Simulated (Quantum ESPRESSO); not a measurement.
# The (211) face of bcc Li (12-atom slab): surface electronic structure, part 2 of 7

Aim: the bands that angle-resolved photoemission would see on the (211) face of bcc Li (12-atom slab), and the vacuum level.

Quantum ESPRESSO 7.5; DFT, PBEsol, plane waves, ultrasoft GBRV pseudopotentials, scalar-relativistic.

So far. Step 2 (The crystal that the slab is cut from: self-consistent …): The run ends at a pressure of -0.81 GPa.

**3. The crystal that the slab is cut from: levels for the DOS**

The levels for the density of states are solved on the fixed potential, without another SCF cycle.

The input, nscf.in:

```
&control
  calculation = 'nscf'
  prefix = 'pes'
  outdir = './tmp'
  pseudo_dir = './pp'
  verbosity = 'high'
/
&system
  ibrav = 0
  nat = 1
  ntyp = 1
  ecutwfc = 40.0
  ecutrho = 200.0
  occupations = 'smearing'
  nbnd = 14
  smearing = 'fd'
  degauss = 0.00367
/
&electrons
  conv_thr = 6e-09
  mixing_beta = 0.5
  electron_maxstep = 120
  diago_full_acc = .true.
/
ATOMIC_SPECIES
Li 6.9400 li_pbesol_v1.4.uspp.F.UPF
CELL_PARAMETERS angstrom
 -1.754650000 1.754650000 1.754650000
 1.754650000 -1.754650000 1.754650000
 1.754650000 1.754650000 -1.754650000
ATOMIC_POSITIONS crystal
Li 0.000000000 0.000000000 0.000000000
K_POINTS automatic
20 20 20 0 0 0
```

Launch:

```console
$ OMP_NUM_THREADS=1 mpirun -n 4 pw.x -nk 4 -in nscf.in > nscf.out
```

The program printed:

```text
[banner, memory and clock lines left out]
Program PWSCF v.7.5 starts

          URL

     Atomic positions and unit cell read from directory:
     ./tmp/pes.save/

     Message from routine setup:
     using ibrav=0 with symmetry is DISCOURAGED, use correct ibrav instead

     G-vector sticks info

     bravais-lattice index     =            0
     lattice parameter (alat)  =       5.7431  a.u.
     unit-cell volume          =     145.8237 (a.u.)^3
     number of atoms/cell      =            1
     number of atomic types    =            1
     number of electrons       =         3.00
     number of Kohn-Sham states=           14
     kinetic-energy cutoff     =      40.0000  Ry
     charge density cutoff     =     200.0000  Ry
     Exchange-correlation= SLA  PW   PSX  PSC
                           (   1   4  10   8   0   0   0)

     celldm(1)=   5.743148  celldm(2)=   0.000000  celldm(3)=   0.000000
     celldm(4)=   0.000000  celldm(5)=   0.000000  celldm(6)=   0.000000

     crystal axes: (cart. coord. in units of alat)
               a(1) = (  -0.577350   0.577350   0.577350 )
               a(2) = (   0.577350  -0.577350   0.577350 )
               a(3) = (   0.577350   0.577350  -0.577350 )

     reciprocal axes: (cart. coord. in units 2 pi/alat)
               b(1) = ( -0.000000  0.866025  0.866025 )
               b(2) = (  0.866025 -0.000000  0.866025 )
               b(3) = (  0.866025  0.866025  0.000000 )

     PseudoPot. # 1 for Li read from file:
     ./pp/li_pbesol_v1.4.uspp.F.UPF
     Pseudo is Ultrasoft, Zval =  3.0
     Generated by new atomic code, or converted to UPF format
     Using radial grid of  751 points,  5 beta functions with:
                l(1) =   0
                l(2) =   0
                l(3) =   0
                l(4) =   1
                l(5) =   1
     Q(r) pseudized with 10 coefficients,  rinner =    1.150   1.150   1.150

     atomic species   valence    mass     pseudopotential
     Li                3.00     6.94000     Li( 1.00)

     48 Sym. Ops., with inversion, found

                                    s                        frac. trans.

      isym =  1     identity

 cryst.   s( 1) = (     1          0          0      )
                  (     0          1          0      )
                  (     0          0          1      )

 cart.    s( 1) = (  1.0000000  0.0000000  0.0000000 )
                  (  0.0000000  1.0000000 -0.0000000 )
                  ( -0.0000000 -0.0000000  1.0000000 )

      isym =  2     180 deg rotation - cart. axis [0,0,1]

 cryst.   s( 2) = (     0          1          0      )
                  (     1          0          0      )
                  (    -1         -1         -1      )

 cart.    s( 2) = ( -1.0000000 -0.0000000  0.0000000 )
                  ( -0.0000000 -1.0000000 -0.0000000 )
                  (  0.0000000  0.0000000  1.0000000 )

      isym =  3     180 deg rotation - cart. axis [0,1,0]

 cryst.   s( 3) = (     0          0          1      )
                  (    -1         -1         -1      )
                  (     1          0          0      )

 cart.    s( 3) = ( -1.0000000  0.0000000 -0.0000000 )
                  ( -0.0000000  1.0000000  0.0000000 )
                  (  0.0000000 -0.0000000 -1.0000000 )

      isym =  4     180 deg rotation - cart. axis [1,0,0]

 cryst.   s( 4) = (    -1         -1         -1      )
                  (     0          0          1      )
                  (     0          1          0      )

 cart.    s( 4) = (  1.0000000 -0.0000000 -0.0000000 )
                  (  0.0000000 -1.0000000  0.0000000 )
                  ( -0.0000000  0.0000000 -1.0000000 )

      isym =  5     180 deg rotation - cart. axis [1,1,0]

 cryst.   s( 5) = (    -1          0          0      )
[...]
cart.    s( 5) = (  0.0000000  1.0000000 -0.0000000 )
[...]
isym =  6     180 deg rotation - cart. axis [1,-1,0]

 cryst.   s( 6) = (     0         -1          0      )
[...]
cart.    s( 6) = ( -0.0000000 -1.0000000 -0.0000000 )
[...]
isym =  7      90 deg rotation - cart. axis [0,0,-1]

 cryst.   s( 7) = (     1          1          1      )
[...]
cart.    s( 7) = ( -0.0000000  1.0000000  0.0000000 )
[...]
isym =  8      90 deg rotation - cart. axis [0,0,1]

 cryst.   s( 8) = (     0          0         -1      )
[...]
cart.    s( 8) = (  0.0000000 -1.0000000  0.0000000 )
[...]
isym =  9     180 deg rotation - cart. axis [1,0,1]

 cryst.   s( 9) = (    -1          0          0      )
[...]
cart.    s( 9) = (  0.0000000 -0.0000000  1.0000000 )
[...]
isym = 10     180 deg rotation - cart. axis [-1,0,1]

 cryst.   s(10) = (     0          0         -1      )
[...]
cart.    s(10) = (  0.0000000 -0.0000000 -1.0000000 )
[...]
isym = 11      90 deg rotation - cart. axis [0,1,0]

 cryst.   s(11) = (     1          1          1      )
[...]
cart.    s(11) = ( -0.0000000  0.0000000  1.0000000 )
[...]
isym = 12      90 deg rotation - cart. axis [0,-1,0]

 cryst.   s(12) = (     0         -1          0      )
[...]
cart.    s(12) = (  0.0000000  0.0000000 -1.0000000 )
[...]
isym = 13     180 deg rotation - cart. axis [0,1,1]

 cryst.   s(13) = (     1          1          1      )
[...]
cart.    s(13) = ( -1.0000000  0.0000000  0.0000000 )
[...]
isym = 14     180 deg rotation - cart. axis [0,1,-1]

 cryst.   s(14) = (    -1          0          0      )
[...]
cart.    s(14) = ( -1.0000000  0.0000000 -0.0000000 )
[...]
isym = 15      90 deg rotation - cart. axis [-1,0,0]

 cryst.   s(15) = (     0         -1          0      )
[...]
cart.    s(15) = (  1.0000000 -0.0000000  0.0000000 )
[...]
isym = 16      90 deg rotation - cart. axis [1,0,0]

 cryst.   s(16) = (     0          0         -1      )
[...]
cart.    s(16) = (  1.0000000  0.0000000 -0.0000000 )
[...]
isym = 17     120 deg rotation - cart. axis [-1,-1,-1]

 cryst.   s(17) = (     0          0          1      )
[...]
cart.    s(17) = ( -0.0000000  1.0000000  0.0000000 )
[...]
isym = 18     120 deg rotation - cart. axis [-1,1,1]

 cryst.   s(18) = (     1          0          0      )
[...]
-45.3144  -1.9920  10.6068  12.6567  13.6908  16.0157  16.8297  19.3042
    21.6500  23.3489  25.5094  25.8686  28.5995  29.8808

     occupation numbers
     1.0000   1.0000   0.0000   0.0000   0.0000   0.0000   0.0000   0.0000
     0.0000   0.0000   0.0000   0.0000   0.0000   0.0000

          k = 0.2165 0.2165 0.0000 (   623 PWs)   bands (ev):

   -45.3120  -1.5770   9.0754  12.0777  13.2654  15.3517  16.7661  19.6418
    22.5497  24.9919  27.1846  27.6308  27.9726  31.8743

     occupation numbers
     1.0000   1.0000   0.0000   0.0000   0.0000   0.0000   0.0000   0.0000
     0.0000   0.0000   0.0000   0.0000   0.0000   0.0000

          k = 0.2598 0.2598 0.0000 (   622 PWs)   bands (ev):

   -45.3096  -1.0744   7.6219  11.5892  12.8780  14.8069  16.7985  20.1438
    23.4853  26.7759  27.3299  28.9446  29.5178  30.2487

     occupation numbers
     1.0000   1.0000   0.0000   0.0000   0.0000   0.0000   0.0000   0.0000
     0.0000   0.0000   0.0000   0.0000   0.0000   0.0000

          k = 0.3031 0.3031 0.0000 (   626 PWs)   bands (ev):

   -45.3074  -0.4941   6.2856  11.2024  12.5565  14.3826  16.8868  20.7722
    24.2860  26.9528  28.5780  28.6839  31.0361  31.5282

     occupation numbers
     1.0000   1.0000   0.0000   0.0000   0.0000   0.0000   0.0000   0.0000
     0.0000   0.0000   0.0000   0.0000   0.0000   0.0000

          k = 0.3464 0.3464 0.0000 (   622 PWs)   bands (ev):

[...]
occupation numbers
[...]
k = 0.3897 0.3897 0.0000 (   622 PWs)   bands (ev):

[...]
occupation numbers
[...]
k =-0.4330-0.4330 0.0000 (   630 PWs)   bands (ev):

[...]
occupation numbers
[...]
k = 0.0866 0.0433 0.0433 (   621 PWs)   bands (ev):

[...]
occupation numbers
[...]
k = 0.1299 0.0866 0.0433 (   628 PWs)   bands (ev):

[...]
occupation numbers
[...]
k = 0.1732 0.1299 0.0433 (   625 PWs)   bands (ev):

[...]
occupation numbers
[...]
k = 0.2165 0.1732 0.0433 (   624 PWs)   bands (ev):

[...]
occupation numbers
[...]
k = 0.2598 0.2165 0.0433 (   624 PWs)   bands (ev):

[...]
occupation numbers
[...]
k = 0.3031 0.2598 0.0433 (   622 PWs)   bands (ev):

[...]
k =-0.0000-0.0000 0.0866 (   623 PWs)   bands (ev):

[...]
k = 0.0000-0.0433 0.1299 (   629 PWs)   bands (ev):

[...]
k =-0.0000-0.0866 0.1732 (   627 PWs)   bands (ev):

[...]
k = 0.0433-0.0433 0.1732 (   631 PWs)   bands (ev):

[...]
k = 0.0000-0.1299 0.2165 (   625 PWs)   bands (ev):

[...]
k = 0.0433-0.0866 0.2165 (   625 PWs)   bands (ev):

[...]
k = 0.0000-0.1732 0.2598 (   625 PWs)   bands (ev):

[...]
k = 0.0433-0.1299 0.2598 (   623 PWs)   bands (ev):

[...]
k = 0.0866-0.0866 0.2598 (   626 PWs)   bands (ev):

[...]
k =-0.0000-0.2165 0.3031 (   620 PWs)   bands (ev):

[...]
k = 0.0433-0.1732 0.3031 (   620 PWs)   bands (ev):

[...]
k = 0.0866-0.1299 0.3031 (   620 PWs)   bands (ev):

[...]
k = 0.0000-0.2598 0.3464 (   625 PWs)   bands (ev):

[...]
k = 0.0433-0.2165 0.3464 (   626 PWs)   bands (ev):

[...]
k = 0.0866-0.1732 0.3464 (   622 PWs)   bands (ev):

[...]
k = 0.1299-0.1299 0.3464 (   622 PWs)   bands (ev):

[...]
k = 0.0000-0.3031 0.3897 (   628 PWs)   bands (ev):

[...]
k = 0.0433-0.2598 0.3897 (   628 PWs)   bands (ev):

[...]
k = 0.0866-0.2165 0.3897 (   623 PWs)   bands (ev):

[...]
k =-0.8660-0.3897-0.3897 (   624 PWs)   bands (ev):

[...]
k =-0.8227-0.3464-0.3897 (   621 PWs)   bands (ev):

[...]
k =-0.7794-0.3031-0.3897 (   621 PWs)   bands (ev):

[...]
k =-0.7361-0.2598-0.3897 (   620 PWs)   bands (ev):

[...]
k =-0.6928-0.2165-0.3897 (   620 PWs)   bands (ev):

[...]
k =-0.7794-0.3464-0.3464 (   620 PWs)   bands (ev):

[...]
k =-0.7361-0.3031-0.3464 (   618 PWs)   bands (ev):

[...]
k =-0.6928-0.2598-0.3464 (   617 PWs)   bands (ev):

[...]
k =-0.6495-0.2165-0.3464 (   617 PWs)   bands (ev):

[...]
k =-0.6928-0.3031-0.3031 (   615 PWs)   bands (ev):

[...]
k =-0.6495-0.2598-0.3031 (   617 PWs)   bands (ev):

[...]
k =-0.6062-0.2598-0.2598 (   616 PWs)   bands (ev):

[...]
k = 0.4330 0.3897 0.2165 (   620 PWs)   bands (ev):

[...]
k =-0.0000-0.0433 0.2165 (   623 PWs)   bands (ev):

[...]
k = 0.3464 0.2598 0.2598 (   623 PWs)   bands (ev):

[...]
k = 0.3897 0.3031 0.2598 (   620 PWs)   bands (ev):

[...]
k = 0.4330 0.3464 0.2598 (   626 PWs)   bands (ev):

[...]
k = 0.4763 0.3897 0.2598 (   620 PWs)   bands (ev):

[...]
k = 0.0433-0.0433 0.2598 (   617 PWs)   bands (ev):

[...]
k = 0.4330 0.3031 0.3031 (   623 PWs)   bands (ev):

[...]
k = 0.4763 0.3464 0.3031 (   622 PWs)   bands (ev):

[...]
k = 0.0000-0.1299 0.3031 (   624 PWs)   bands (ev):

[...]
occupation numbers
[...]
k = 0.0433-0.0866 0.3031 (   621 PWs)   bands (ev):

[...]
occupation numbers
[...]
k = 0.5196 0.3464 0.3464 (   625 PWs)   bands (ev):

[...]
occupation numbers
[...]
k =-0.0000-0.1732 0.3464 (   616 PWs)   bands (ev):

[...]
occupation numbers
[...]
k = 0.0433-0.1299 0.3464 (   617 PWs)   bands (ev):

[...]
23.8729  24.7088  25.7753  29.3389  31.1619  32.9699

     occupation numbers
     1.0000   1.0000   0.0000   0.0000   0.0000   0.0000   0.0000   0.0000
     0.0000   0.0000   0.0000   0.0000   0.0000   0.0000

          k = 0.0866-0.0866 0.3464 (   614 PWs)   bands (ev):

   -45.3090  -1.0558   8.9669   9.7608  13.1736  14.2788  17.6341  19.9819
    23.1391  24.6434  25.9272  29.0534  31.3090  33.4416

     occupation numbers
     1.0000   1.0000   0.0000   0.0000   0.0000   0.0000   0.0000   0.0000
     0.0000   0.0000   0.0000   0.0000   0.0000   0.0000

          k = 0.0000-0.2165 0.3897 (   625 PWs)   bands (ev):

   -45.3063  -0.2935   6.3993  10.1351  12.4797  15.7310  15.9241  20.2256
    23.6074  26.6374  27.5609  30.4051  32.5190  33.1220

     occupation numbers
     1.0000   1.0000   0.0000   0.0000   0.0000   0.0000   0.0000   0.0000
     0.0000   0.0000   0.0000   0.0000   0.0000   0.0000

          k = 0.0433-0.1732 0.3897 (   623 PWs)   bands (ev):

   -45.3066  -0.4612   7.1053   9.7256  12.6398  14.9678  16.8768  20.1504
    23.2889  25.7570  27.1455  30.5820  32.0707  33.6909

     occupation numbers
     1.0000   1.0000   0.0000   0.0000   0.0000   0.0000   0.0000   0.0000
     0.0000   0.0000   0.0000   0.0000   0.0000   0.0000

          k = 0.0866-0.1299 0.3897 (   623 PWs)   bands (ev):

   -45.3068  -0.5452   7.7507   9.1496  12.9272  14.3851  17.5112  20.4834
```

Wall time 5.2 s (4 MPI ranks of Intel Xeon Platinum 8488C (Sapphire Rapids), shared host); 20 s of CPU time.

This step gave:

| Item | Value |
| --- | --- |
| Fermi energy | 0.7555 eV |

[end of part 2 of 7]

[Logs are printed without paths, hosts, clocks, repeated set-up lines and the standing remarks that a program may print on its own settings, such as how far it seeks lower states.]

[Hosts, paths, dates, database ids (printed as entryN), source tags and the programs' standing remarks are cut or masked in the printed files.]

[Maps of the electrostatic potential energy from the unnamed code leave out the sawtooth potential of an applied field or a dipole correction, so their vacuum need not be flat; work functions include it.]
